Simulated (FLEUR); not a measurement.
**Fixed-spin-moment curve of CrCuO2 with FLEUR**

Aim: the energy of CrCuO2 as a function of its total spin moment.

Method: LDA (VWN); all-electron FLAPW, Dirac cores, scalar-relativistic bands, in FLEUR MaX-R8.1.

## (1) Set-up

Symmetry: R-3m, No. 166, trigonal system. The conventional cell has a = 2.973 Å, b = 2.973 Å, c = 17.100 Å, α = 90.00°, β = 90.00°, γ = 120.00°. Nearest to Cr lie 6 O at 1.99 Å. Cu has 2 O at 1.85 Å nearest. Nearest to O lie 1 Cu at 1.85 Å and 3 Cr at 1.99 Å. Farther neighbours and most contacts between anions are not listed.

Coordinates:

```xyz
4
Lattice="1.4867 0.8583 5.7000 -1.4867 0.8583 5.7000 0.0000 -1.7167 5.7000" Properties=species:S:1:pos:R:3 pbc="T T T"
Cr    0.0000    0.0000    8.5500
Cu    0.0000    0.0000    0.0000
O     0.0000    0.0000    1.8454
O     0.0000    0.0000   15.2546
```

The settings of this session are cheaper than careful work needs (see the inputs), so it shows what such settings give, not the properties of the crystal.

## (2) The free run

The free run tells which range of moments is worth scanning.

inpgen writes inp.xml from crystal.txt; cutoffs, mixing, functional, smearing and local orbitals are then set in the file. The k list default-1 (kpts.xml, not shown) is a Γ-centred 4×4×4 mesh; where the ranks do not divide the number of points, some are split in two of half the weight. The seed on Cu dies away in this run, so the pattern is judged on the other seeded atoms.

inp.xml reads:

```
<?xml version="1.0" encoding="UTF-8" standalone="no"?>
<fleurInput fleurInputVersion="0.39">
   <comment>
      CrCuO2
   </comment>
   <calculationSetup>
      <cutoffs Kmax="4.4" Gmax="13.2" GmaxXC="13.2" numbands="0"/>
      <scfLoop itmax="130" minDistance="0.00002" maxIterBroyd="25" imix="Anderson" alpha="0.05" precondParam="0.0" spinf="2.0" sdNocoIR="T"/>
      <coreElectrons ctail="T" frcor="F" kcrel="0" coretail_lmax="0"/>
      <xcFunctional name="vwn" relativisticCorrections="F"/>
      <magnetism jspins="2"/>
      <soc l_soc="F" theta="0.0" phi="0.0" spav="F"/>
      <expertModes spex="0" secvar="F"/>
      <geometryOptimization l_f="F" forcealpha="1.0" forcemix="BFGS" epsdisp="0.00001" epsforce="0.00001"/>
      <ldaU l_linMix="F" mixParam="0.05" spinf="1.0"/>
   </calculationSetup>
   <cell>
      <bzIntegration valenceElectrons="37.0" mode="hist" fermiSmearingEnergy="0.00073499">
         <kPointListSelection listName="default-1"/>
         <xi:include xmlns:xi="http://www.w3.org/2001/XInclude" href="kpts.xml"> </xi:include>
      </bzIntegration>
      <xi:include xmlns:xi="http://www.w3.org/2001/XInclude" href="sym.xml"> </xi:include>
      <bulkLattice scale="1.0">
         <bravaisMatrix>
            <row-1>    2.8094558294428196     1.6220400793972072    10.7714389102200006</row-1>
            <row-2>   -2.8094558294428196     1.6220400793972072    10.7714389102200006</row-2>
            <row-3>    0.0000000000000000    -3.2440801587944144    10.7714389102200006</row-3>
         </bravaisMatrix>
      </bulkLattice>
   </cell>
   <atomSpecies>
      <species name="Chromium (3.000" element="Cr" atomicNumber="24">
         <mtSphere radius="2.44" gridPoints="807" logIncrement="0.015"/>
         <atomicCutoffs lmax="10" lnonsphr="8"/>
         <electronConfig flipSpins="F">
            <coreConfig>(1s1/2) (2s1/2) (2p1/2) (2p3/2)</coreConfig>
            <valenceConfig>(3s1/2) (3p1/2) (3p3/2) (4s1/2) (3d3/2) (3d5/2)</valenceConfig>
            <stateOccupation state="(4s1/2)" spinUp="0.5" spinDown="0.5"/>
            <stateOccupation state="(3d3/2)" spinUp="1.0" spinDown="1.0"/>
            <stateOccupation state="(3d5/2)" spinUp="3.0" spinDown="0.0"/>
         </electronConfig>
         <energyParameters s="4" p="4" d="3" f="4"/>
         <lo type="SCLO" l="0" n="3" eDeriv="0"/>
         <lo type="SCLO" l="1" n="3" eDeriv="0"/>
      </species>
      <species name="Copper (Cu1.001" element="Cu" atomicNumber="29">
         <mtSphere radius="2.17" gridPoints="717" logIncrement="0.017"/>
         <atomicCutoffs lmax="8" lnonsphr="6"/>
         <electronConfig flipSpins="F">
            <coreConfig>(1s1/2) (2s1/2) (2p1/2) (2p3/2) (3s1/2) (3p1/2) (3p3/2)</coreConfig>
            <valenceConfig>(4s1/2) (3d3/2) (3d5/2)</valenceConfig>
            <stateOccupation state="(4s1/2)" spinUp="1.0" spinDown="0.0"/>
         </electronConfig>
         <energyParameters s="4" p="4" d="3" f="4"/>
      </species>
      <species name="Oxygen (O)" element="O" atomicNumber="8">
         <mtSphere radius="1.23" gridPoints="407" logIncrement="0.026"/>
         <atomicCutoffs lmax="6" lnonsphr="4"/>
         <electronConfig flipSpins="F">
            <coreConfig>(1s1/2)</coreConfig>
            <valenceConfig>(2s1/2) (2p1/2) (2p3/2)</valenceConfig>
            <stateOccupation state="(2p1/2)" spinUp="0.666667" spinDown="0.666667"/>
            <stateOccupation state="(2p3/2)" spinUp="1.333333" spinDown="1.333333"/>
         </electronConfig>
         <energyParameters s="2" p="2" d="3" f="4"/>
      </species>
   </atomSpecies>
   <atomGroups>
      <atomGroup species="Chromium (3.000">
         <relPos label="                   1">1.000/2.000 1.000/2.000 1.000/2.000</relPos>
         <force calculate="T" relaxXYZ="TTT"/>
      </atomGroup>
      <atomGroup species="Copper (Cu1.001">
         <relPos label="                   2">.0000000000 .0000000000 .0000000000</relPos>
         <force calculate="T" relaxXYZ="TTT"/>
      </atomGroup>
      <atomGroup species="Oxygen (O)">
         <relPos label="                   3">.1079200000 .1079200000 .1079200000</relPos>
         <relPos label="                   4">-.1079200000 -.1079200000 -.1079200000</relPos>
         <force calculate="T" relaxXYZ="TTT"/>
      </atomGroup>
   </atomGroups>
   <output dos="F" band="F" slice="F">
      <bandDOS minEnergy="-.5*Htr" maxEnergy="0.5*Htr" sigma="0.015" storeEVData="T"/>
      <plotting iplot="0" polar="F">
         <plot TwoD="T" vec1="  1.0  0.0  0.0" vec2="  0.0  1.0  0.0" vec3="  0.0  0.0  1.0" zero="  0.0  0.0  0.0" file="plot"/>
      </plotting>
      <moessbauerParams electricFieldGradient="F" isomerShift="F" coreHyperfine="F" valenceHyperfine="F"/>
   </output>
</fleurInput>
```

crystal.txt reads:

```
CrCuO2
&input film=F cartesian=F /
1.48670000000  0.85834664520  5.70000000000
-1.48670000000  0.85834664520  5.70000000000
0.00000000000  -1.71669329040  5.70000000000
1.8897261246
1.0 1.0 1.0

4
24 0.50000000000  0.50000000000  0.50000000000 : 3.000
29 0.00000000000  0.00000000000  0.00000000000 : 1.001
8 0.10792000000  0.10792000000  0.10792000000
8 0.89208000000  0.89208000000  0.89208000000

&kpt div1=4 div2=4 div3=4 gamma=T /
```

Started as:

```console
$ OMP_NUM_THREADS=1 inpgen -f crystal.txt > inpgen.log  # inp.xml is then edited as shown
$ OMP_NUM_THREADS=1 mpirun -n 4 fleur_MPI > fleur.log
```

Output:

```text
Welcome to FLEUR        (www.flapw.de)
      MaX-Release 8.1          (www.max-centre.eu)

 ========== k-point set info ==========
 Selected k-point list: default-1
 k-point list type: mesh
 0 x 0 x 0
 Number of k points: 16

 ------------Calculation Setup---------------------------
 Number of MPI-tasks      :            4
 Number of PE/node        :            4
 Number of OMP-threads    :            1
 k-points in parallel     :            4
 pe's per k-point         :            1
 No of k-point loops      :            4
 Eigenvalue solver        :       lapack
 Number of basis functions:          456
 Approximate size of matrices (H+S) per k-point:         0.003 GB
 --------------------------------------------------------
 Iteration:     1   Distance:      43.22902321 me/bohr^3
 Iteration:     2   Distance:      34.19086908 me/bohr^3
 Iteration:     3   Distance:      18.32752539 me/bohr^3
 Iteration:     4   Distance:      14.30802959 me/bohr^3
 Iteration:     5   Distance:      10.46309076 me/bohr^3
 Iteration:     6   Distance:      10.41218299 me/bohr^3
 Iteration:     7   Distance:       4.65640188 me/bohr^3
 Iteration:     8   Distance:       2.14531540 me/bohr^3
 Iteration:     9   Distance:       1.17650789 me/bohr^3
 Iteration:    10   Distance:       2.05443659 me/bohr^3
 Iteration:    11   Distance:       0.42025374 me/bohr^3
 Iteration:    12   Distance:       0.31934012 me/bohr^3
 Iteration:    13   Distance:       0.23443660 me/bohr^3
 Iteration:    14   Distance:       0.07888507 me/bohr^3
 Iteration:    15   Distance:       0.01952961 me/bohr^3
 Iteration:    16   Distance:       0.00500913 me/bohr^3
 Iteration:    17   Distance:       0.00464006 me/bohr^3
 Iteration:    18   Distance:       0.00136144 me/bohr^3
 Iteration:    19   Distance:       0.00090069 me/bohr^3
 Iteration:    20   Distance:       0.00016662 me/bohr^3
 Iteration:    21   Distance:       0.00014786 me/bohr^3
 Iteration:    22   Distance:       0.00004084 me/bohr^3
 Iteration:    23   Distance:       0.00001375 me/bohr^3

 ********************************************************************
 Run finished successfully
 Stop message:
   all done
 ********************************************************************

--- out.xml (last complete iteration) ---
<iteration numberForCurrentRun="   23" overallNumber="   23">
         [... left out ...]
         <bandgap value="0.8581653077" units="eV"/>
         <sumValenceSingleParticleEnergies value="-10.3864207024" units="Htr"/>
         <FermiEnergy value="0.2769914491" units="Htr"/>
         <valenceDensity>
            <mtCharges spin="1">
               <mtCharge atomType="1" total="8.0327190" s="1.1765000" p="3.2560021" d="3.4728334" f="0.0888056"/>
               <mtCharge atomType="2" total="4.9125333" s="0.1940045" p="0.1303488" d="4.5620317" f="0.0183562"/>
               <mtCharge atomType="3" total="1.8941332" s="0.5864327" p="1.3041911" d="0.0031352" f="0.0003234"/>
            </mtCharges>
            <mtCharges spin="2">
               <mtCharge atomType="1" total="5.2051291" s="1.1514715" p="3.2361614" d="0.6960226" f="0.0830889"/>
               <mtCharge atomType="2" total="4.8806664" s="0.1752472" p="0.1222431" d="4.5580040" f="0.0175882"/>
               <mtCharge atomType="3" total="1.8950440" s="0.5875446" p="1.3057059" d="0.0016004" f="0.0001621"/>
            </mtCharges>
            <spinDependentCharge spin="1" total="20.0000000" interstitial="3.2664812" mtSpheres="16.7335188"/>
            <spinDependentCharge spin="2" total="17.0000000" interstitial="3.1241167" mtSpheres="13.8758833"/>
            <totalCharge value="37.0000000000"/>
         </valenceDensity>
         [... left out ...]
         <allElectronCharges>
            <spinDependentCharge spin="1" total="36.0000000" interstitial="3.2706599" mtSpheres="32.7293400"/>
            <spinDependentCharge spin="2" total="33.0000000" interstitial="3.1282854" mtSpheres="29.8717146"/>
            <totalCharge value="68.9999999794"/>
         </allElectronCharges>
         <magneticMomentsInMTSpheres units="muBohr">
            <globalMagMoment atomType="1" vec="0.00000   0.00000   2.82759"/>
            <localMagMoment atomType="1" vec="0.00000   0.00000   2.82759"/>
            <globalMagMoment atomType="2" vec="0.00000   0.00000   0.03186"/>
            <localMagMoment atomType="2" vec="0.00000   0.00000   0.03186"/>
            <globalMagMoment atomType="3" vec="0.00000   0.00000  -0.00091"/>
            <localMagMoment atomType="3" vec="0.00000   0.00000  -0.00091"/>
         </magneticMomentsInMTSpheres>
         <moessbauerParams unitsHFF="kG" unitsIS="e/bohr^3" unitsEFG="Htr/bohr^2">
         </moessbauerParams>
         <totalEnergy value="    -2850.9993867504" units="Htr">
            <sumOfEigenvalues value="    -1629.8202267078">
               <coreElectrons value="-1619.4338060054"/>
               <valenceElectrons value="-10.3864207024"/>
            </sumOfEigenvalues>
            <densityCoulombPotentialIntegral value="-4349.7352874799"/>
            <densityEffectivePotentialIntegral value="-4519.0017905072"/>
            <chargeDenXCDenIntegral value="-127.9379523449"/>
            <FockExchangeEnergyValence value="0.0000000000"/>
            <FockExchangeEnergyCore value="0.0000000000"/>
            <atomTypeDependentContributions atomType="1">
               <electronNucleiInteractionDifferentMTs value="1250.9521514486"/>
               <MadelungTerm value="-6.7067165943"/>
            </atomTypeDependentContributions>
            <atomTypeDependentContributions atomType="2">
               <electronNucleiInteractionDifferentMTs value="1986.4266333908"/>
               <MadelungTerm value="-11.9556405349"/>
            </atomTypeDependentContributions>
            <atomTypeDependentContributions atomType="3">
               <electronNucleiInteractionDifferentMTs value="167.4368884953"/>
               <MadelungTerm value="-13.8973240012"/>
            </atomTypeDependentContributions>
            <tkbTimesEntropy value="0.0000000000"/>
            <freeEnergy value="-2850.9993867504"/>
            <extrapolationTo0K value="-2850.9993867504"/>
         </totalEnergy>
         <densityConvergence units="me/bohr^3">
            <chargeDensity spin="1" distance="0.0000056821"/>
            <chargeDensity spin="2" distance="0.0000090102"/>
            <overallChargeDensity distance="0.0000137468"/>
            <spinDensity distance="0.0000061618"/>
         </densityConvergence>
      </iteration>
```

It took 42 s on 4 MPI ranks of Intel Xeon 6975P-C (Granite Rapids), shared host; peak memory 0.34 GiB.

Spin moment in the muffin-tin sphere by atom:

```
atom  spin moment in the muffin-tin sphere (μB)
 Cr1                                       2.83
 Cu2                                       0.03
  O3                                       0.00
  O4                                       0.00
```

This step gave:

```yaml
free_energy: -77579.6455 eV
program_s_band_gap_on_this_mesh_in_a_metal_only_a_level_spacing: 0.8582 eV
magnetization: 3 μB
final_state: ferromagnetic
```

After 23 cycles the largest moment stands at 2.83 μB.

## (3) No spin polarisation

Edit inp.xml of step 2 so:

```diff
@@ -10,3 +10,3 @@
       <xcFunctional name="vwn" relativisticCorrections="F"/>
-      <magnetism jspins="2"/>
+      <magnetism jspins="1"/>
       <soc l_soc="F" theta="0.0" phi="0.0" spav="F"/>
@@ -31,3 +31,3 @@
    <atomSpecies>
-      <species name="Chromium (3.000" element="Cr" atomicNumber="24">
+      <species name="Chromium (Cr)" element="Cr" atomicNumber="24">
          <mtSphere radius="2.44" gridPoints="807" logIncrement="0.015"/>
@@ -37,5 +37,5 @@
             <valenceConfig>(3s1/2) (3p1/2) (3p3/2) (4s1/2) (3d3/2) (3d5/2)</valenceConfig>
-            <stateOccupation state="(4s1/2)" spinUp="0.5" spinDown="0.5"/>
-            <stateOccupation state="(3d3/2)" spinUp="1.0" spinDown="1.0"/>
-            <stateOccupation state="(3d5/2)" spinUp="3.0" spinDown="0.0"/>
+            <stateOccupation state="(4s1/2)" spinUp="0.500000" spinDown="0.500000"/>
+            <stateOccupation state="(3d3/2)" spinUp="1.000000" spinDown="1.000000"/>
+            <stateOccupation state="(3d5/2)" spinUp="1.500000" spinDown="1.500000"/>
          </electronConfig>
@@ -45,3 +45,3 @@
       </species>
-      <species name="Copper (Cu1.001" element="Cu" atomicNumber="29">
+      <species name="Copper (Cu)" element="Cu" atomicNumber="29">
          <mtSphere radius="2.17" gridPoints="717" logIncrement="0.017"/>
@@ -51,3 +51,3 @@
             <valenceConfig>(4s1/2) (3d3/2) (3d5/2)</valenceConfig>
-            <stateOccupation state="(4s1/2)" spinUp="1.0" spinDown="0.0"/>
+            <stateOccupation state="(4s1/2)" spinUp="0.500000" spinDown="0.500000"/>
          </electronConfig>
@@ -68,3 +68,3 @@
    <atomGroups>
-      <atomGroup species="Chromium (3.000">
+      <atomGroup species="Chromium (Cr)">
          <relPos label="                   1">1.000/2.000 1.000/2.000 1.000/2.000</relPos>
@@ -72,3 +72,3 @@
       </atomGroup>
-      <atomGroup species="Copper (Cu1.001">
+      <atomGroup species="Copper (Cu)">
          <relPos label="                   2">.0000000000 .0000000000 .0000000000</relPos>
```

Edit crystal.txt of step 2 so:

```diff
@@ -9,4 +9,4 @@
 4
-24 0.50000000000  0.50000000000  0.50000000000 : 3.000
-29 0.00000000000  0.00000000000  0.00000000000 : 1.001
+24 0.50000000000  0.50000000000  0.50000000000
+29 0.00000000000  0.00000000000  0.00000000000
 8 0.10792000000  0.10792000000  0.10792000000
```

Output:

```text
[banner, memory and clock lines left out]
Welcome to FLEUR        (www.flapw.de)
      MaX-Release 8.1          (www.max-centre.eu)

 ========== k-point set info ==========
 Selected k-point list: default-1
 k-point list type: mesh
 0 x 0 x 0
 Number of k points: 16

 [... set-up left out ...]
 Iteration:     1   Distance:      43.69771201 me/bohr^3
 Iteration:     2   Distance:      34.93525302 me/bohr^3
 Iteration:     3   Distance:      16.39628862 me/bohr^3
 Iteration:     4   Distance:      15.06684313 me/bohr^3
 Iteration:     5   Distance:       9.63418897 me/bohr^3
 Iteration:     6   Distance:       7.82990647 me/bohr^3
 Iteration:     7   Distance:       5.68385501 me/bohr^3
 Iteration:     8   Distance:       5.49688413 me/bohr^3
[... lines left out ...]
 Iteration:    18   Distance:       0.00711403 me/bohr^3
 Iteration:    19   Distance:       0.00077146 me/bohr^3
 Iteration:    20   Distance:       0.00056433 me/bohr^3
 Iteration:    21   Distance:       0.00008126 me/bohr^3
 Iteration:    22   Distance:       0.00004378 me/bohr^3
 Iteration:    23   Distance:       0.00000372 me/bohr^3

 ********************************************************************
 Run finished successfully
 Stop message:
   all done
 ********************************************************************

--- out.xml (last complete iteration) ---
<iteration numberForCurrentRun="   23" overallNumber="   23">
         [... left out ...]
         <bandgap value="0.0000000000" units="eV"/>
         <sumValenceSingleParticleEnergies value="-10.5650383897" units="Htr"/>
         <FermiEnergy value="0.2945440753" units="Htr"/>
         [... left out ...]
         <totalEnergy value="    -2850.9604748442" units="Htr">
            <sumOfEigenvalues value="    -1630.3144123812">
               <coreElectrons value="-1619.7493739915"/>
               <valenceElectrons value="-10.5650383897"/>
            </sumOfEigenvalues>
         [... left out ...]
            <freeEnergy value="-2850.9610624429"/>
            <extrapolationTo0K value="-2850.9607686436"/>
         </totalEnergy>
         <densityConvergence units="me/bohr^3">
            <chargeDensity spin="1" distance="0.0000037208"/>
         </densityConvergence>
      </iteration>
```

The job ended after 24 s (4 MPI ranks; peak memory 0.27 GiB; 94 s of CPU time).

Numbers from this step:

```yaml
free_energy: -77578.6026 eV
program_s_band_gap_on_this_mesh_in_a_metal_only_a_level_spacing: 0 eV
final_state: non-magnetic (no spin polarisation)
```

Its energy lies +1042.9 meV a cell from the free run's.

(Continued in part 2 of 3.)

[Logs and program files are shortened in this print: banners, set-up blocks, solver, clock and traceback lines can be left out without a mark of their own.]

[Logs are printed without paths, hosts, clocks, repeated set-up lines and the standing remarks that a program may print on its own settings, such as how far it seeks lower states.]

[Hosts, paths, dates, database ids (printed as entryN), source tags and the programs' standing remarks are cut or masked in the printed files.]

[Where a cell is said to come from a database of computed structures, the database is the Materials Project.]
